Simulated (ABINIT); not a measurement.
# LiHF2 (C2/m): changed settings of a GW run in ABINIT, part 2 of 3

A base run on LiHF2 (C2/m), then changed inputs.

ABINIT 10.8.3.22 (patched build); PBEsol and many-body steps on it, plane waves. Known limits of the many-body steps: not at the basis limit; coarse k mesh.

So far. Step 3 (Base): The gap on the mesh goes from 8.41 eV to 13.07 eV, a correction of +4.67 eV. Step 4 (Broadening of the poles): Against G0W0 in ABINIT (4×4×2 mesh, 20 bands, screening to 87.1 eV, Godby-Needs plasmon pole), the gap moves by +0.000 eV.

### Step 6. Fewer bands in the self-energy

Level of this step: G0W0 on PBEsol, plane waves, norm-conserving pseudopotentials (ABINIT).

The input, run.abi:

```
acell 3*1.0 Angstrom
rprim 
  2.547496000000 -1.534899000000 0.000000000000
  2.547496000000 1.534899000000 0.000000000000
  -2.526944000000 -0.000000000000 4.201520000000
ntypat 3
znucl 3 1 9
natom 4
typat 1 2 3 3
xred 
  0.000000000000 0.000000000000 0.000000000000
  0.000000000000 0.000000000000 0.500000000000
  0.209803000000 0.209803000000 0.750702000000
  0.790197000000 0.790197000000 0.249298000000
pp_dirpath "pseudos"
pseudos "Li.upf, H.upf, F.upf"
ecut 36
ngkpt 4 4 2
nshiftk 1
shiftk 0 0 0
kptopt 1
chksymbreak 0
istwfk *1
occopt 1
irdwfk 1
optdriver 4
nband 18
gwcalctyp 0
ecutsigx 36
symsigma 1
nkptgw 2
kptgw 
  0.0000000000 0.0000000000 0.5000000000
  0.0000000000 0.0000000000 0.0000000000
bdgw 
  8 11
  8 11
ecuteps 3.2
irdscr 1
ppmodel 1
indata_prefix "in"
outdata_prefix "out"
tmpdata_prefix "tmp"
```

The run is started by

```sh
abinit run.abi > log
```

Log:

```text
.Version 10.8.3.22 of ABINIT. v10.8.2 released Aug 2026.

 Symmetries : space group C2/m (# 12); Bravais mC (1-face-center monocl.)
[... echo of the input left out ...]
== DATASET  1 ==================================================================
-   mpi_nproc: 1, omp_nthreads: -1 (-1 if OMP is not activated)

--- !DatasetInfo
iteration_state: {dtset: 1, }
dimensions: {natom: 4, nkpt: 14, mband: 18, nsppol: 1, nspinor: 1, nspden: 1, mpw: 2327, }
cutoff_energies: {ecut:  36.0, pawecutdg:  -1.0, }
electrons: {nelect:   1.80000000E+01, charge:   0.00000000E+00, occopt:   1.00000000E+00, tsmear:   1.00000000E-02, }

 SIGMA: Calculation of the GW corrections

 Based on a program developped by R.W. Godby, V. Olevano, G. Onida, and L. Reining.
 Incorporated in ABINIT by V. Olevano, G.-M. Rignanese, and M. Torrent.
.Using double precision arithmetic ; gwpc =  8

[... cell and pseudopotentials left out ...]
--------------------------------------------------------------------------------

 ==== K-mesh for the wavefunctions ====
 Number of points in the irreducible wedge :    14
[... list of points left out ...]
 Together with  4 symmetry operations and time-reversal symmetry
 yields    32 points in the full Brillouin Zone.

 ==== Q-mesh for screening function ====
 Number of points in the irreducible wedge :    14
[... list of points left out ...]
 Together with  4 symmetry operations and time-reversal symmetry
 yields    32 points in the full Brillouin Zone.

 vcoul_init : cutoff-mode = AUXILIARY_FUNCTION
 q-points for optical limit:   1
     1)      0.000010    0.000020    0.000030
 setmesh: FFT mesh size selected  =    27x   27x   45
          total number of points  =        32805

 Number of electrons calculated from density =   18.0000; Expected =   18.0000
[...]
number of omega for Sigma on real axis              0
 max omega for Sigma on real axis  [eV]           0.00
 zcut for avoiding poles [eV]                     0.10

 EPSILON^-1 parameters (SCR file):
 dimension of the eps^-1 matrix on file             63
 dimension of the eps^-1 matrix used                63
 number of plane-waves for wavefunctions          2327
 number of bands                                    20
 number of q-points in IBZ                          14
 number of frequencies                               2
 number of real frequencies                          1
 number of imag frequencies                          1

 matrix elements of self-energy operator (all in [eV])

 Perturbative Calculation

--- !SelfEnergy_ee
iteration_state: {dtset: 1, }
kpoint     : [   0.000,    0.000,    0.500, ]
spin       : 1
KS_gap     :    9.591
QP_gap     :   14.502
Delta_QP_KS:    4.911
data: !SigmaeeData |
     Band     E0 <VxcDFT>   SigX SigC(E0)      Z dSigC/dE  Sig(E)    E-E0       E
        8  -2.711 -22.449 -30.373   4.862   0.831  -0.203 -24.994  -2.545  -5.256
        9  -2.601 -22.716 -30.636   4.846   0.832  -0.202 -25.274  -2.558  -5.159
       10   6.990 -10.436  -5.691  -2.133   0.901  -0.110  -8.083   2.352   9.343
[...]
--- !SelfEnergy_ee
iteration_state: {dtset: 1, }
kpoint     : [   0.000,    0.000,    0.000, ]
spin       : 1
KS_gap     :    8.531
QP_gap     :   13.087
Delta_QP_KS:    4.556
data: !SigmaeeData |
     Band     E0 <VxcDFT>   SigX SigC(E0)      Z dSigC/dE  Sig(E)    E-E0       E
[...]
10   5.807 -10.780  -6.129  -2.198   0.902  -0.108  -8.567   2.213   8.021
       11  10.146  -8.563  -3.435  -2.277   0.908  -0.101  -5.974   2.589  12.735

== END DATASET(S) ==============================================================
================================================================================

 -outvars: echo values of variables after computation  --------
           etotal      0.0000000000E+00
            nband          18
             nkpt          14
          spgroup          12
 [... the other variables as echoed above ...]

 Calculation completed.
```

It took 2.5 s on 1 MPI rank of Arm Neoverse V2, shared host; peak memory 0.17 GiB.

Numbers from this step:

```yaml
g0w0_gap_on_the_points_computed: 13.09 eV
starting_gap_on_the_mesh: 8.408 eV
k_of_the_valence_top: 0, 0, 0
k_of_the_conduction_bottom: 0, 0, 0
z_at_the_valence_top: 0.837
z_at_the_conduction_bottom: 0.902
least_direct_g0w0_gap_on_the_computed_points: 13.09 eV
```

### Step 7. Scissors in G

run.abi, as its differences from that of step 6:

```diff
@@ -26,3 +26,3 @@
 optdriver 4
-nband 18
+nband 20
 gwcalctyp 0
@@ -40,2 +40,3 @@
 ppmodel 1
+mbpt_sciss 0.5 eV
 indata_prefix "in"
```

The run is started by

```sh
abinit run.abi > log
```

Log:

```text
.Version 10.8.3.22 of ABINIT. v10.8.2 released Aug 2026.

 Symmetries : space group C2/m (# 12); Bravais mC (1-face-center monocl.)
[... echo of the input left out ...]
== DATASET  1 ==================================================================
-   mpi_nproc: 1, omp_nthreads: -1 (-1 if OMP is not activated)

--- !DatasetInfo
iteration_state: {dtset: 1, }
dimensions: {natom: 4, nkpt: 14, mband: 20, nsppol: 1, nspinor: 1, nspden: 1, mpw: 2327, }
cutoff_energies: {ecut:  36.0, pawecutdg:  -1.0, }
electrons: {nelect:   1.80000000E+01, charge:   0.00000000E+00, occopt:   1.00000000E+00, tsmear:   1.00000000E-02, }

 SIGMA: Calculation of the GW corrections

 Based on a program developped by R.W. Godby, V. Olevano, G. Onida, and L. Reining.
 Incorporated in ABINIT by V. Olevano, G.-M. Rignanese, and M. Torrent.
.Using double precision arithmetic ; gwpc =  8

[... cell and pseudopotentials left out ...]
--------------------------------------------------------------------------------

 ==== K-mesh for the wavefunctions ====
 Number of points in the irreducible wedge :    14
[... list of points left out ...]
 Together with  4 symmetry operations and time-reversal symmetry
 yields    32 points in the full Brillouin Zone.

 ==== Q-mesh for screening function ====
 Number of points in the irreducible wedge :    14
[... list of points left out ...]
 Together with  4 symmetry operations and time-reversal symmetry
 yields    32 points in the full Brillouin Zone.

 vcoul_init : cutoff-mode = AUXILIARY_FUNCTION
 q-points for optical limit:   1
     1)      0.000010    0.000020    0.000030
 setmesh: FFT mesh size selected  =    27x   27x   45
          total number of points  =        32805

 Number of electrons calculated from density =   18.0000; Expected =   18.0000
[...]
max omega for Sigma on real axis  [eV]           0.00
 zcut for avoiding poles [eV]                     0.10
 scissor energy [eV]                              0.50

 EPSILON^-1 parameters (SCR file):
 dimension of the eps^-1 matrix on file             63
 dimension of the eps^-1 matrix used                63
 number of plane-waves for wavefunctions          2327
 number of bands                                    20
 number of q-points in IBZ                          14
 number of frequencies                               2
 number of real frequencies                          1
 number of imag frequencies                          1

 matrix elements of self-energy operator (all in [eV])

 Perturbative Calculation

--- !SelfEnergy_ee
iteration_state: {dtset: 1, }
kpoint     : [   0.000,    0.000,    0.500, ]
spin       : 1
KS_gap     :    9.591
QP_gap     :   14.521
Delta_QP_KS:    4.930
data: !SigmaeeData |
     Band     E0 <VxcDFT>   SigX SigC(E0)      Z dSigC/dE  Sig(E)    E-E0       E
        8  -2.711 -22.449 -30.373   4.842   0.831  -0.203 -25.010  -2.561  -5.272
        9  -2.601 -22.716 -30.636   4.817   0.832  -0.202 -25.297  -2.581  -5.182
       10   6.990 -10.436  -5.691  -2.190   0.900  -0.111  -8.087   2.349   9.339
[...]
--- !SelfEnergy_ee
iteration_state: {dtset: 1, }
kpoint     : [   0.000,    0.000,    0.000, ]
spin       : 1
KS_gap     :    8.531
QP_gap     :   13.114
Delta_QP_KS:    4.583
data: !SigmaeeData |
     Band     E0 <VxcDFT>   SigX SigC(E0)      Z dSigC/dE  Sig(E)    E-E0       E
[...]
10   5.807 -10.780  -6.129  -2.238   0.902  -0.109  -8.555   2.226   8.033
       11  10.146  -8.563  -3.435  -2.368   0.906  -0.103  -6.014   2.549  12.695

== END DATASET(S) ==============================================================
================================================================================

 -outvars: echo values of variables after computation  --------
           etotal      0.0000000000E+00
            nband          20
             nkpt          14
          spgroup          12
 [... the other variables as echoed above ...]

 Calculation completed.
```

Run time: 2.6 s. Hardware: 1 MPI rank; peak memory 0.17 GiB.

This step gave:

* G0W0 gap on the points computed: 13.11 eV
* starting gap on the mesh: 8.408 eV
* k of the valence top: 0, 0, 0
* k of the conduction bottom: 0, 0, 0
* Z at the valence top: 0.837
* Z at the conduction bottom: 0.902
* least direct G0W0 gap on the computed points: 13.11 eV

### Step 8. Smaller part of the screening matrix

run.abi, as its differences from that of step 7:

```diff
@@ -37,6 +37,5 @@
   8 11
-ecuteps 3.2
+ecuteps 1.6
 irdscr 1
 ppmodel 1
-mbpt_sciss 0.5 eV
 indata_prefix "in"
```

The run is started by

```sh
abinit run.abi > log
```

Log:

```text
.Version 10.8.3.22 of ABINIT. v10.8.2 released Aug 2026.

 Symmetries : space group C2/m (# 12); Bravais mC (1-face-center monocl.)
================================================================================
 Values of the parameters that define the memory need of the present run
     intxc =       0    ionmov =       0      iscf =       7    lmnmax =       5
     lnmax =       5     mgfft =      54  mpssoang =       3    mqgrid =    3001
     natom =       4  nloc_mem =       1    nspden =       1   nspinor =       1
    nsppol =       1      nsym =       4    n1xccc =    2501    ntypat =       3
    occopt =       1   xclevel =       2
-    mband =          20        mffmem =           1         mkmem =          14
       mpw =        2327          nfft =       55296          nkpt =          14
================================================================================
  Rough estimation (10% accuracy) of disk space for files :
================================================================================

--------------------------------------------------------------------------------
------------- Echo of variables that govern the present computation ------------
--------------------------------------------------------------------------------
 -outvars: echo values of preprocessed input variables --------
            acell      1.8897261259E+00  1.8897261259E+00  1.8897261259E+00 Bohr

             bdgw           8      11       8      11
      chksymbreak           0
             ecut      3.60000000E+01 Hartree
          ecuteps      1.60000000E+00 Hartree
         ecutsigx      3.60000000E+01 Hartree
          ecutwfn      3.60000000E+01 Hartree
-          fftalg         112
           irdscr           1
           irdwfk           1

[...]
-  9.00000   7.00000  180301                  znucl, zion, pspdat
12 -116133 2 -1 832                           pspcod,pspxc,lmax,lloc,mmax
     nproj     2     2     1
  pspatm : epsatm=    4.89824381
         --- l  ekb(1:nproj) -->
             0    6.506434    1.065875
             1   -3.978753   -1.295852
             2   -2.394754
 pspatm: atomic psp has been read  and splines computed

   2.29699653E+02                                ecore*ucvol(ha*bohr**3)
--------------------------------------------------------------------------------

 ==== K-mesh for the wavefunctions ====
 Number of points in the irreducible wedge :    14
 Reduced coordinates and weights :

     1)     0.00000000E+00  0.00000000E+00  0.00000000E+00       0.03125
     2)     2.50000000E-01  0.00000000E+00  0.00000000E+00       0.12500
     3)     5.00000000E-01  0.00000000E+00  0.00000000E+00       0.06250
[...]
Together with  4 symmetry operations and time-reversal symmetry
 yields    32 points in the full Brillouin Zone.

 ==== Q-mesh for screening function ====
 Number of points in the irreducible wedge :    14
 Reduced coordinates and weights :

[...]
13)    -2.50000000E-01  2.50000000E-01  5.00000000E-01       0.06250
    14)     5.00000000E-01  5.00000000E-01  5.00000000E-01       0.03125

 Together with  4 symmetry operations and time-reversal symmetry
 yields    32 points in the full Brillouin Zone.

 vcoul_init : cutoff-mode = AUXILIARY_FUNCTION
 q-points for optical limit:   1
     1)      0.000010    0.000020    0.000030
 setmesh: FFT mesh size selected  =    27x   27x   45
          total number of points  =        32805

--- !BUG
message: |
    About to overwrite gbound array (FFT mesh too small)
       iloop, igb, mgb = 2 55 54
       istwfk, mgfft, npw = 1 25 2270
       minval(kg_k) = -8 -8 -13
       maxval(kg_k) = 7 7 12

  Action: contact ABINIT group (please attach the output of `abinit -b`)

--- from the log ---
About to overwrite gbound array (FFT mesh too small)
       iloop, igb, mgb = 2 55 54
       istwfk, mgfft, npw = 1 25 2270
       minval(kg_k) = -8 -8 -13
       maxval(kg_k) = 7 7 12
```

Wall time 1.3 s (1 MPI rank); peak memory 0.06 GiB.

The run stopped with an error after 1.3 s.

The program's words: About to overwrite gbound array (FFT mesh too small) iloop, igb, mgb = 2 55 54 istwfk, mgfft, npw = 1 25 2270

### Step 9. Contour deformation on a plasmon-pole file

run.abi, as its differences from that of step 8:

```diff
@@ -27,3 +27,3 @@
 nband 20
-gwcalctyp 0
+gwcalctyp 2
 ecutsigx 36
@@ -37,5 +37,4 @@
   8 11
-ecuteps 1.6
+ecuteps 3.2
 irdscr 1
-ppmodel 1
 indata_prefix "in"
```

The run is started by

```sh
abinit run.abi > log
```

Log:

```text
.Version 10.8.3.22 of ABINIT. v10.8.2 released Aug 2026.

 Symmetries : space group C2/m (# 12); Bravais mC (1-face-center monocl.)
================================================================================
 Values of the parameters that define the memory need of the present run
     intxc =       0    ionmov =       0      iscf =       7    lmnmax =       5
     lnmax =       5     mgfft =      54  mpssoang =       3    mqgrid =    3001
     natom =       4  nloc_mem =       1    nspden =       1   nspinor =       1
    nsppol =       1      nsym =       4    n1xccc =    2501    ntypat =       3
    occopt =       1   xclevel =       2
-    mband =          20        mffmem =           1         mkmem =          14
       mpw =        2327          nfft =       55296          nkpt =          14
================================================================================
  Rough estimation (10% accuracy) of disk space for files :
================================================================================

--------------------------------------------------------------------------------
------------- Echo of variables that govern the present computation ------------
--------------------------------------------------------------------------------
 -outvars: echo values of preprocessed input variables --------
            acell      1.8897261259E+00  1.8897261259E+00  1.8897261259E+00 Bohr

             bdgw           8      11       8      11
      chksymbreak           0
             ecut      3.60000000E+01 Hartree
          ecuteps      3.20000000E+00 Hartree
         ecutsigx      3.60000000E+01 Hartree
          ecutwfn      3.60000000E+01 Hartree
-          fftalg         112
        gwcalctyp           2
           irdscr           1
[...]
1)      0.000010    0.000020    0.000030
 setmesh: FFT mesh size selected  =    27x   27x   45
          total number of points  =        32805

 Number of electrons calculated from density =   18.0000; Expected =   18.0000
 average of density, n =  0.081179
 r_s =    1.4327
 omega_plasma =   27.4839 [eV]

 === KS Band Gaps ===
  >>>> For spin  1
   Minimum direct gap =   8.5313 [eV], located at k-point      :   0.0000  0.0000  0.0000
   Fundamental gap    =   8.4081 [eV], Top of valence bands at :   0.0000  0.0000  0.5000
                                       Bottom of conduction at :   0.0000  0.0000  0.0000
 SIGMA fundamental parameters:
 CONTOUR DEFORMATION
 number of plane-waves for SigmaX                 2327
 number of plane-waves for SigmaC and W             63
 number of plane-waves for wavefunctions          2327
 number of bands                                    20
 number of independent spin polarizations            1
 number of spinorial components                      1
 number of k-points in IBZ                          14
 number of q-points in IBZ                          14
 number of symmetry operations                       4
 number of k-points in BZ                           32
 number of q-points in BZ                           32
 number of frequencies for dSigma/dE                 9
 frequency step for dSigma/dE [eV]                0.25
 number of omega for Sigma on real axis              0
 max omega for Sigma on real axis  [eV]           0.00
 zcut for avoiding poles [eV]                     0.10

 EPSILON^-1 parameters (SCR file):
 dimension of the eps^-1 matrix on file             63
 dimension of the eps^-1 matrix used                63
 number of plane-waves for wavefunctions          2327
 number of bands                                    20
 number of q-points in IBZ                          14
 number of frequencies                               2
 number of real frequencies                          1
 number of imag frequencies                          1

 matrix elements of self-energy operator (all in [eV])

 Perturbative Calculation

--- !ERROR
message: |
    Fatal error

--- from the log ---
Fatal error
```

Elapsed: 2.1 s, on 1 MPI rank; peak memory 0.17 GiB.

The run stopped with an error after 2.1 s.

The fault put into this input: contour deformation on a plasmon-pole file.

(Continued in part 3 of 3.)

[Paths, hosts, dates, memory and timing lines, banners, echoed tables and standing remarks are left out of the program output.]

[Logs are printed without paths, hosts, clocks, repeated set-up lines and the standing remarks that a program may print on its own settings, such as how far it seeks lower states.]

[Runs of the session that timed out or met a known fault of the program may be left out.]

[Hosts, paths, dates, database ids (printed as entryN), source tags and the programs' standing remarks are cut or masked in the printed files.]

[G0W0 gaps are taken among the corrected bands and points alone; a level outside them can change the order at an edge.]

[Where the unnamed code stands beside ABINIT at settings called matched, ABINIT's density can come from a denser mesh and the files from another edition; pairs whose starting gaps differed by over 0.03 eV were left out, so agreement reads better than it is.]
